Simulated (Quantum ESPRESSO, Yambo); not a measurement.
# Excitons of CdTe (F-43m) on ever denser meshes, part 2 of 4

How far does the k mesh set the exciton binding of CdTe (F-43m)?

Quantum ESPRESSO 7.5 and Yambo 5.3.0; PBE and many-body steps on it, plane waves. Known limits of the many-body steps: not at the basis limit; no spin-orbit coupling; coarse k mesh; bindings not settled in the k mesh.

So far. Step 4 (Screening and self-energy, 4×4×4 mesh, 122 bands …): The gap on the mesh goes from 0.77 eV to 1.53 eV, a correction of +0.76 eV. Step 5 (Empty states on the mesh, 4×4×4 mesh, 37 bands): On this mesh the gap is 0.770 eV.

### 7. Excitons

Optical absorption needs the electron-hole interaction, solved here in a basis of vertical transitions on the mesh.

This step: Bethe-Salpeter equation on PBE with a scissors shift, plane waves, norm-conserving pseudopotentials.

File bse3.in:

```
optics
bss
bse
em1s
dipoles
rim_cut
RandQpts= 1000000
RandGvec= 1 RL
Chimod= "HARTREE"
BSKmod= "SEX"
BSEmod= "resonant"
BSSmod= "d"
BSENGexx= 20 Ry
BSENGBlk= 4 Ry
% BSEQptR
 1 | 1 |
%
% BSEBands
 20 | 23 |
%
% BEnRange
 0 | 4 | eV
%
% BDmRange
 0.1 | 0.1 | eV
%
BEnSteps= 81
% BLongDir
 1 | 0 | 0 |
%
% BndsRnXs
 14 | 37 |
%
NGsBlkXs= 4 Ry
% LongDrXs
 1 | 1 | 1 |
%
% KfnQP_E
 0.762 | 1.0 | 1.0 |
%
WRbsWF
FFTGvecs= 42 Ry
```

Command:

```console
$ OMP_NUM_THREADS=1 mpirun -n 4 yambo -F bse3.in -J bse3 -C bse3 > bse3.log
```

What it wrote:

```text
 Yambo, version 5.3.0

 [02] CORE Variables Setup
 =========================

  [... cell, symmetries and grids as in the set-up ...]

  [02.05] Energies & Occupations
  ==============================

  [X] === General ===
  [X] Electronic Temperature                        :  0.000000  0.000000 [eV K]
  [X] Bosonic    Temperature                        :  0.000000  0.000000 [eV K]
  [X] Finite Temperature mode                       : no
  [X] El. density                                   :  0.64683E+24 [cm-3]
  [X] Fermi Level                                   :  8.269562 [eV]

  [X] === Gaps and Widths ===
  [X] Conduction Band Min                           :  0.770494 [eV]
  [X] Valence Band Max                              :  0.000000 [eV]
  [X] Filled Bands                                  :  22
  [X] Empty Bands                                   :   23   37
  [X] Direct Gap                                    :  0.770494 [eV]
  [X] Direct Gap localized at k                     :  1
  [X] Indirect Gap                                  :  0.770494 [eV]
  [X] Indirect Gap between kpts                     :  1  1
  [X] Last valence band width                       :  2.192418 [eV]
  [X] 1st conduction band width                     :  3.488557 [eV]

 [03] Transferred momenta grid and indexing
 ==========================================

 [BZ sampling] Q-grid is User defined and/or read from the database

 IBZ Q-points                                      :   8
 BZ  Q-points                                      :   64

 K/Q-points units:
 rlu = crystal or reduced units; cc = cartesian coordinates; iku = interal k-units

 Q [1]          [rlu]:  0.000000  0.000000  0.000000
 Q [2]          [rlu]: -0.71308E-17 -0.71308E-17  0.25000
 Q [3]          [rlu]:  0.14262E-16  0.14262E-16 -0.50000
 Q [4]          [rlu]: -0.21313E-17  0.25000      0.25000
 Q [5]          [rlu]: -0.78397E-17  0.25000      0.50000
 Q [6]          [rlu]:  0.14262E-16  0.25000     -0.25000
 Q [7]          [rlu]:  0.42627E-17 -0.50000     -0.50000
 Q [8]          [rlu]:  0.250000 -0.500000 -0.250000

  [03.01] X + BSE indexes
  =======================

   [03.01.01] Sigma indexes
   ========================

 [04] Coloumb potential Random Integration (RIM)
 ===============================================

  [04.01] RIM initialization
  ==========================

  * Diagonal components only detected *

  8 x (sBL volume)        :  0.067544 [a.u.]
  sBZ random points       :  1000000
  Points outside the sBZ  :   7968281
  RL volume               :  0.540354 [a.u.]
  Integrated volume       :  0.542504 [a.u.]

  [04.02] RIM integrals
  =====================

  Gamma point sphere radius             :  0.073872 [a.u.]
  Points outside the sphere             :   800476
  [Int_sBZ(q=0) 1/q^2]*(Vol_sBZ)^(-1/3) =:  7.776341
                                 should be <:  7.795600

  Summary of Coulomb integrals for non-metallic bands |Q|[au] RIM/Bare

  Q [1] 0.100000E-4 0.997530 * Q [2] 0.222181 1.068569
  Q [4] 0.256552 1.068679 * Q [6] 0.362820 1.030574
  Q [5] 0.425444 1.023203 * Q [3] 0.444362 1.020753
  Q [7] 0.513105 1.016896 * Q [8] 0.573668 1.013852

 [05] External/Internal QP corrections
 =====================================

 [QP_apply] Action to be applied: USER defined scissor

  [05.01]  QP corrections report
  ==============================

  [K+QP] === General ===
  [K+QP] Electronic Temperature                     :  0.000000  0.000000 [eV K]
  [K+QP] Bosonic    Temperature                     :  0.000000  0.000000 [eV K]
  [K+QP] Finite Temperature mode                    : no
  [K+QP] El. density                                :  0.64683E+24 [cm-3]
  [K+QP] Fermi Level                                :  0.000000 [eV]

  [K+QP] === Gaps and Widths ===
  [K+QP] Conduction Band Min                        :  1.532494 [eV]
  [K+QP] Valence Band Max                           :  0.000000 [eV]
  [K+QP] Filled Bands                               :  22
[...]

 [11] Game Over & Game summary
```

On 4 MPI ranks of Arm Neoverse V1, shared host.

This step gave:

* transitions in the window: 192
* direct gap of the transition levels: 1.532 eV
* lowest state: 1.448 eV
* first strong exciton (over a fiftieth of the strongest listed): 1.448 eV
* binding of the lowest state below the direct gap: 0.08482 eV
* Coulomb term of one mesh cell: 0.1023 eV

The binding is 0.83 times the screened Coulomb term of one mesh cell (0.10 eV), so it is not shown settled.

The lowest state lies at 1.448 eV, 0.085 eV under the direct gap.

Lines within 3 meV are set at the lowest of them, and the highest group, which the list may cut short, is left out. Lines of the exciton spectrum (strongest = 100):

```tsv
position (eV)	lines merged	strength, relative
1.448	3	100
3.003	3	74
3.076	3	0.0
3.099	2	0.0
3.121	5	0.0
3.126	3	0.5
3.296	3	7.0
```

Field along x; broadening 0.1 eV; transition window only. Limits: finite bands, cutoff and mesh; no spin-orbit coupling; exciton not shown settled in the k mesh. ε₂ against photon energy; read off at these points:

```tsv
photon energy (eV)	BSE	no electron-hole interaction
0.00	0.425	0.343
0.15	0.516	0.410
0.30	0.643	0.501
0.40	0.757	0.582
0.55	1.00	0.749
0.70	1.40	1.01
0.85	2.10	1.45
0.95	2.94	1.94
1.10	5.65	3.34
1.25	14.8	7.15
1.40	58.4	22.9
1.45	71.9	37.5
1.50	56.8	56.9
1.65	14.5	26.6
1.80	5.80	8.00
1.95	3.30	3.80
2.05	2.60	2.71
2.20	2.18	1.97
2.35	2.23	1.71
2.50	2.84	1.78
2.60	3.83	2.02
2.75	7.89	2.89
2.90	26.5	5.39
3.00	54.0	10.2
3.05	44.8	15.5
3.15	19.2	37.1
3.30	10.9	29.2
3.45	4.52	14.8
3.60	2.50	5.12
3.70	1.98	3.28
3.85	1.68	2.16
4.00	1.74	1.79
```

### 8. Triplet (no exchange term)

bse4.in, as its differences from bse3.in of step 7:

```diff
@@ -12,3 +12,3 @@
 BSSmod= "d"
-BSENGexx= 20 Ry
+BSENGexx= 1 RL
 BSENGBlk= 4 Ry
```

Command:

```console
$ OMP_NUM_THREADS=1 mpirun -n 4 yambo -F bse4.in -J bse4,bse3_W -C bse4 > bse4.log
```

What it wrote:

```text
 Yambo, version 5.3.0

 [02] CORE Variables Setup
 =========================

  [... cell, symmetries and grids as in the set-up ...]

  [02.05] Energies & Occupations
  ==============================

  [X] === General ===
  [X] Electronic Temperature                        :  0.000000  0.000000 [eV K]
  [X] Bosonic    Temperature                        :  0.000000  0.000000 [eV K]
  [X] Finite Temperature mode                       : no
  [X] El. density                                   :  0.64683E+24 [cm-3]
  [X] Fermi Level                                   :  8.269562 [eV]

  [X] === Gaps and Widths ===
  [X] Conduction Band Min                           :  0.770494 [eV]
  [X] Valence Band Max                              :  0.000000 [eV]
  [X] Filled Bands                                  :  22
  [X] Empty Bands                                   :   23   37
  [X] Direct Gap                                    :  0.770494 [eV]
  [X] Direct Gap localized at k                     :  1
  [X] Indirect Gap                                  :  0.770494 [eV]
  [X] Indirect Gap between kpts                     :  1  1
  [X] Last valence band width                       :  2.192418 [eV]
  [X] 1st conduction band width                     :  3.488557 [eV]

 [03] Transferred momenta grid and indexing
 ==========================================

 IBZ Q-points                                      :   8
 BZ  Q-points                                      :   64

 K/Q-points units:
 rlu = crystal or reduced units; cc = cartesian coordinates; iku = interal k-units

 Q [1]          [rlu]:  0.000000  0.000000  0.000000
 Q [2]          [rlu]: -0.71308E-17 -0.71308E-17  0.25000
 Q [3]          [rlu]:  0.14262E-16  0.14262E-16 -0.50000
[...]

 [11] Game Over & Game summary
[key lines of the parts left out:]
```

The lowest triplet lies at 1.433 eV; without spin-orbit coupling triplets are dark, so no spectrum is read.

### 9. Empty states on the mesh, 6×6×6 mesh, 37 bands

This step: Quantum ESPRESSO 7.5; DFT, PBE, plane waves, norm-conserving pseudopotentials.

File pw.in:

```
&control
  calculation = 'nscf'
  prefix = 'x'
  outdir = 'o'
  pseudo_dir = 'pseudo'
/
&system
  ibrav = 0
  nat = 2
  ntyp = 2
  ecutwfc = 94.0
  nbnd = 37
  force_symmorphic = .true.
/
&electrons
  conv_thr = 1e-9
  electron_maxstep = 80
  diago_full_acc = .true.
  diago_thr_init = 5e-6
/
ATOMIC_SPECIES
  Cd 112.41 Cd.upf
  Te 127.6 Te.upf
CELL_PARAMETERS angstrom
  0.0000000000 3.2400000000 3.2400000000
  3.2400000000 0.0000000000 3.2400000000
  3.2400000000 3.2400000000 0.0000000000
ATOMIC_POSITIONS crystal
  Cd 0.0000000000 0.0000000000 0.0000000000
  Te 0.2500000000 0.2500000000 0.2500000000
K_POINTS automatic
  6 6 6 0 0 0
```

Command:

```console
$ OMP_NUM_THREADS=1 mpirun -n 4 pw.x -nk 4 -in pw.in > pw.out
```

What it wrote:

```text
[banner, memory and clock lines left out]
Program PWSCF v.7.5 starts

     Atomic positions and unit cell read from directory:
     o/x.save/

     Message from routine setup:
     using ibrav=0 with symmetry is DISCOURAGED, use correct ibrav instead

     G-vector sticks info

     bravais-lattice index     =            0
     lattice parameter (alat)  =       8.6588  a.u.
     unit-cell volume          =     459.0517 (a.u.)^3
     number of atoms/cell      =            2
     number of atomic types    =            2
     number of electrons       =        44.00
[...]
22.4963  25.3977  25.3977  26.3086  27.4170

          k = 0.2357 0.2357-0.2357 (  7072 PWs)   bands (ev):

  -150.4559-100.4824-100.4824-100.4824 -93.9054 -54.9602 -54.9602 -54.9602
[...]
0.2517   0.2517   0.3517   4.6935   7.6614   7.6614  10.2025  13.5145
    13.5145  14.5341  16.3415  17.2067  17.2067  20.5032  22.0859  22.0859
    22.8533  23.0925  23.0925  25.7219  27.7463

          k =-0.3536-0.3536 0.3536 (  7120 PWs)   bands (ev):

     [... further k-points ...]

     highest occupied, lowest unoccupied level (ev):     8.2696    9.0401

     XML data file, pseudopotentials, collected wavefunctions
```

Wall time 7.3 s (4 MPI ranks); peak memory 0.33 GiB.

This step gave:

- gap: 0.7705 eV
- k of the valence top: 0, 0, 0
- k of the conduction bottom: 0, 0, 0
- least direct gap: 0.7705 eV
- k points computed: 16
- lowest point of the top converged band, above the valence top: 16.06 eV

On this mesh the gap is 0.770 eV.

### 10. Conversion and set-up

This step: Yambo 5.3.0; conversion and set-up on PBE, plane waves, norm-conserving pseudopotentials.

Command:

```console
$ (cd o/x.save; p2y > p2y.log; mv SAVE ../..); yambo > setup.log
```

What it wrote:

```text
 Yambo, version 5.3.0

 [02] CORE Variables Setup
 =========================

  [02.01] Unit cells
  ==================

  Cell kind             :  FCC
  Atoms in the cell     :  Cd  Te
  number of Cd atoms    :  1
  number of Te atoms    :  1

  List of atomic masses
  Mass of Cd    :  112.4100
  Mass of Te    :  127.6000

  List of atomic coordinates    : [cc]
  Cd1       :  0.000000  0.000000  0.000000  order 1
  Te1       :  3.061356  3.061356  3.061356  order 2

  Alat factors          :  6.122713  6.122713  6.122713 [a.u.]
  Direct lattice volume :  459.0517 [a.u.]
[...]
Q [ 1]         [rlu]:  0.000000  0.000000  0.000000
 Q [ 2]         [rlu]: -0.71869E-18 -0.71869E-18  0.16667
 Q [ 3]         [rlu]: -0.14374E-17 -0.14374E-17  0.33333
[...]
Q [ 8]         [rlu]:  0.68355E-16  0.16667     -0.33333
 Q [ 9]         [rlu]:  0.14374E-17  0.16667     -0.16667
 Q [10]         [rlu]: -0.28418E-17  0.33333      0.33333
     [... 4 further rows ...]
 Q [15]         [rlu]:  0.166667  0.333333 -0.333333
 Q [16]         [rlu]:  0.166667 -0.500000 -0.333333

  [03.01] X indexes
  =================

   [03.01.01] Sigma indexes
   ========================

 [06] Game Over & Game summary
```

(Part 2 of 4 ends here.)

[Paths, hosts, dates, memory and timing lines, banners, echoed tables and standing remarks are left out of the program output.]

[Logs are printed without paths, hosts, clocks, repeated set-up lines and the standing remarks that a program may print on its own settings, such as how far it seeks lower states.]

[Runs of the session that timed out or met a known fault of the program may be left out.]

[Hosts, paths, dates, database ids (printed as entryN), source tags and the programs' standing remarks are cut or masked in the printed files.]
